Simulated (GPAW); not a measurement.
## A GW chain in GPAW: SnS2 (P6_3mc)

Wanted: ground state, empty states, screening and self-energy for SnS2 (P6_3mc).

Program: GPAW 26.7.0. Level of theory: LDA and many-body steps on it, plane waves. Results are calculated unless marked as measured.

Report form: the programs' logs are mostly left out.

### 1. Starting point

Symmetry: P6_3mc, No. 186, hexagonal system. The conventional cell has a = 3.676 Å, b = 3.676 Å, c = 12.339 Å, α = 90.00°, β = 90.00°, γ = 120.00°. Sn has 6 S at 2.58 Å nearest. S has 3 Sn at 2.58 Å nearest. Nearest to S lie 3 Sn at 2.58 Å. Farther neighbours and most contacts between anions are not listed.

The cell and positions are those that the Materials Project relaxed with its own functionals (PBE, PBE+U or r2SCAN), kept fixed. This is not the form that SnS2 usually takes at ambient conditions.

### 2. Ground state

This step: GPAW 26.7.0; DFT, LDA, plane waves, PAW.

The ground-state density comes first.

The input, run.py:

```python
import json
import numpy as np
from gpaw.mpi import world
from ase import Atoms
from gpaw import GPAW, PW, FermiDirac

atoms = Atoms(['Sn', 'Sn', 'S', 'S', 'S', 'S'],
    cell=[[3.6758468805, 0.0000000000, 0.0000000000],
      [-1.8379234402, 3.1833767789, 0.0000000000],
      [0.0000000000, 0.0000000000, 12.3389486200]],
    scaled_positions=[[0.3333333333, 0.6666666667, 0.6250000000],
      [0.6666666667, 0.3333333333, 0.1250000000],
      [0.6666666667, 0.3333333333, 0.7434041200],
      [0.3333333333, 0.6666666667, 0.2434041200],
      [0.0000000000, 0.0000000000, 0.0065878100],
      [0.0000000000, 0.0000000000, 0.5065878100]],
    pbc=(True, True, True))
calc = GPAW(mode=PW(450),
    xc='LDA',
    kpts={'size': (6, 6, 2), 'gamma': True},
    occupations=FermiDirac(0.001),
    nbands=-9,
    convergence={'density': 1e-6, 'bands': -3},
    maxiter=100,
    txt='gs.txt')
atoms.calc = calc
res = {'energy': atoms.get_potential_energy()}
kpts = calc.get_ibz_k_points()
res['kpts'] = kpts
res['eigenvalues'] = [calc.get_eigenvalues(kpt=k) for k in range(len(kpts))]
res['n_electrons'] = calc.get_number_of_electrons()
calc.write('gs.gpw')

if world.rank == 0:
    with open('result.json', 'w') as f:
        json.dump(res, f, default=lambda x: x.tolist())
```

Started as:

```console
$ mpirun -n 4 gpaw python run.py
```

Wall time 13 s (4 MPI ranks of Arm Neoverse V2, shared host); peak memory 0.75 GiB.

Numbers from this step:

```
total energy               : -30.41 eV
gap                        : 1.236 eV
k of the valence top       : 0.3333, -0.1667, 0
k of the conduction bottom : 0.5, 0.5, 0
least direct gap           : 1.442 eV
```

The gap is indirect, with the least direct gap 0.21 eV higher.

### 3. Empty states on the mesh, 3×3×1 mesh, 337 bands

The sums over transitions need many empty states on a uniform mesh; this step solves for them.

The input, run.py:

```python
import json
import numpy as np
from gpaw.mpi import world
from gpaw import GPAW

calc = GPAW('gs.gpw').fixed_density(kpts={'size': (3, 3, 1), 'gamma': True},
    parallel={'domain': 1, 'band': 1},
    txt='nscf.txt')
calc.diagonalize_full_hamiltonian(nbands=337)
calc.write('full.gpw', mode='all')
res = {}
kpts = calc.get_ibz_k_points()
res['kpts'] = kpts
res['eigenvalues'] = [calc.get_eigenvalues(kpt=k) for k in range(len(kpts))]
res['n_electrons'] = calc.get_number_of_electrons()

if world.rank == 0:
    with open('result.json', 'w') as f:
        json.dump(res, f, default=lambda x: x.tolist())
```

Started as:

```console
$ mpirun -n 3 gpaw python run.py
```

Run time: 31 s. Hardware: 3 MPI ranks; peak memory 2.4 GiB.

Numbers from this step:

* gap: 1.819 eV
* k of the valence top: 0, 0, 0
* k of the conduction bottom: 0.3333, 0, 0
* least direct gap: 1.822 eV
* k points computed: 3
* lowest point of the top converged band, above the valence top: 88.7080 eV

On this mesh the gap is 1.819 eV. The earlier step found 1.236 eV, so this mesh misses an edge.

### 4. Screening and self-energy, 3×3×1 mesh, 152 bands, screening to 60 eV

Now the one-shot GW correction: screening in the RPA, then the self-energy of the levels asked for.

This step: G0W0 on LDA, plane waves, PAW.

The input, run.py:

```python
import json
import numpy as np
from gpaw.mpi import world
from gpaw.response.g0w0 import G0W0

gw = G0W0('full.gpw',
    filename='gw',
    kpts=[0, 1],
    bands=(24, 28),
    ecut=60,
    nbands=152,
    integrate_gamma='WS',
    ppa=True)
gw.calculate()
res = {mode: {k: v for k, v in r.items() if k != 'sigma_eskwn'}
       for mode, r in gw.all_results.items()}

if world.rank == 0:
    with open('result.json', 'w') as f:
        json.dump(res, f, default=lambda x: x.tolist())
```

Started as:

```console
$ mpirun -n 4 gpaw python run.py
```

The job ended after 12 s (4 MPI ranks; peak memory 1.5 GiB).

This step gave:

```yaml
g0w0_gap_on_the_points_computed: 2.919 eV
least_direct_g0w0_gap_on_the_computed_points: 2.976 eV
z_at_the_valence_top: 0.7708
z_at_the_conduction_bottom: 0.7953
starting_gap_on_the_mesh: 1.819 eV
k_of_the_valence_top: 0, 0, 0
k_of_the_conduction_bottom: 0.3333, 0, 0
```

The gap on the mesh goes from 1.82 eV to 2.92 eV, a correction of +1.10 eV. The start differs from the 1.24 eV found before because the two sample other k points.

Limits: finite bands, cutoff and mesh; no spin-orbit coupling; coarse k mesh. v1 is the top filled band, c1 the lowest empty one. Levels before and after the correction, in eV, zero at the valence-band top of each column:

|  | conduction bottom | valence top |
| --- | --- | --- |
| Kohn-Sham | 1.82 | 0.00 |
| G0W0 | 2.92 | 0.00 |

|  | level | energy (eV) |
| --- | --- | --- |
| Kohn-Sham | Γ v2 | -0.080 |
| Kohn-Sham | Γ v1 | 0.000 |
| Kohn-Sham | Γ c1 | 1.822 |
| Kohn-Sham | Γ c2 | 2.842 |
| Kohn-Sham | (0.333 0 0) v2 | -0.118 |
| Kohn-Sham | (0.333 0 0) v1 | -0.068 |
| Kohn-Sham | (0.333 0 0) c1 | 1.819 |
| Kohn-Sham | (0.333 0 0) c2 | 2.090 |
| G0W0 | Γ v2 | -0.062 |
| G0W0 | Γ v1 | 0.000 |
| G0W0 | Γ c1 | 2.989 |
| G0W0 | Γ c2 | 4.124 |
| G0W0 | (0.333 0 0) v2 | -0.145 |
| G0W0 | (0.333 0 0) v1 | -0.057 |
| G0W0 | (0.333 0 0) c1 | 2.919 |
| G0W0 | (0.333 0 0) c2 | 3.217 |

### 5. Where the time went

Times are wall times on the hardware named with each run, good to a factor of about two.

| step | time | share | memory (GiB) |
| --- | --- | --- | --- |
| ground state | 13 s | 23 % | 0.75 |
| empty states on the mesh | 31 s | 55 % | 2.4 |
| screening and self-energy | 12 s | 22 % | 1.5 |

### 6. Outcome

```json
{
 "LDA gap": "1.24 eV, indirect",
 "G0W0 gap on the mesh": "2.92 eV",
 "G0W0 gap over the zone (rigid shift)": "2.34 eV",
 "GW settings": "3×3×1 mesh, 152 bands, screening to 60 eV, Godby-Needs plasmon pole",
 "known limits": "not at the basis limit; no spin-orbit coupling; coarse k mesh"
}
```

**Reading.** G0W0 moves the gap on the mesh from 1.82 eV to 2.92 eV (+1.10 eV), with Z of 0.77 and 0.80 at the edges. The mesh misses the band edges by 0.58 eV in all; a rigid shift gives 2.34 eV for the zone. Only 2 of the mesh's irreducible points were corrected, so a valley elsewhere could overtake. The dearest step here is «empty states on the mesh». Bands and cutoff are finite, so the gap is not at the basis limit. The miss can reach some tenths of an eV and take either sign; the mesh is an error of its own. These stock PAW sets were not made for GW. In the G0W0 run levels were corrected at 2 k points alone, so a gap called «on the mesh» is the least over those, and an edge elsewhere would be missed. A denser mesh or path gives a starting gap of 1.24 eV: the GW mesh misses a band edge, so its gaps are not the fundamental one. The 3×3×1 mesh is coarse for this cell, which bears on the long-range parts of exchange and screening. The many-body steps are scalar-relativistic: spin-orbit coupling is not in them.

[Paths, hosts, dates, memory and timing lines, banners, echoed tables and standing remarks are left out of the program output.]

[Logs are printed without paths, hosts, clocks, repeated set-up lines and the standing remarks that a program may print on its own settings, such as how far it seeks lower states.]

[Runs of the session that timed out or met a known fault of the program may be left out.]

[Hosts, paths, dates, database ids (printed as entryN), source tags and the programs' standing remarks are cut or masked in the printed files.]
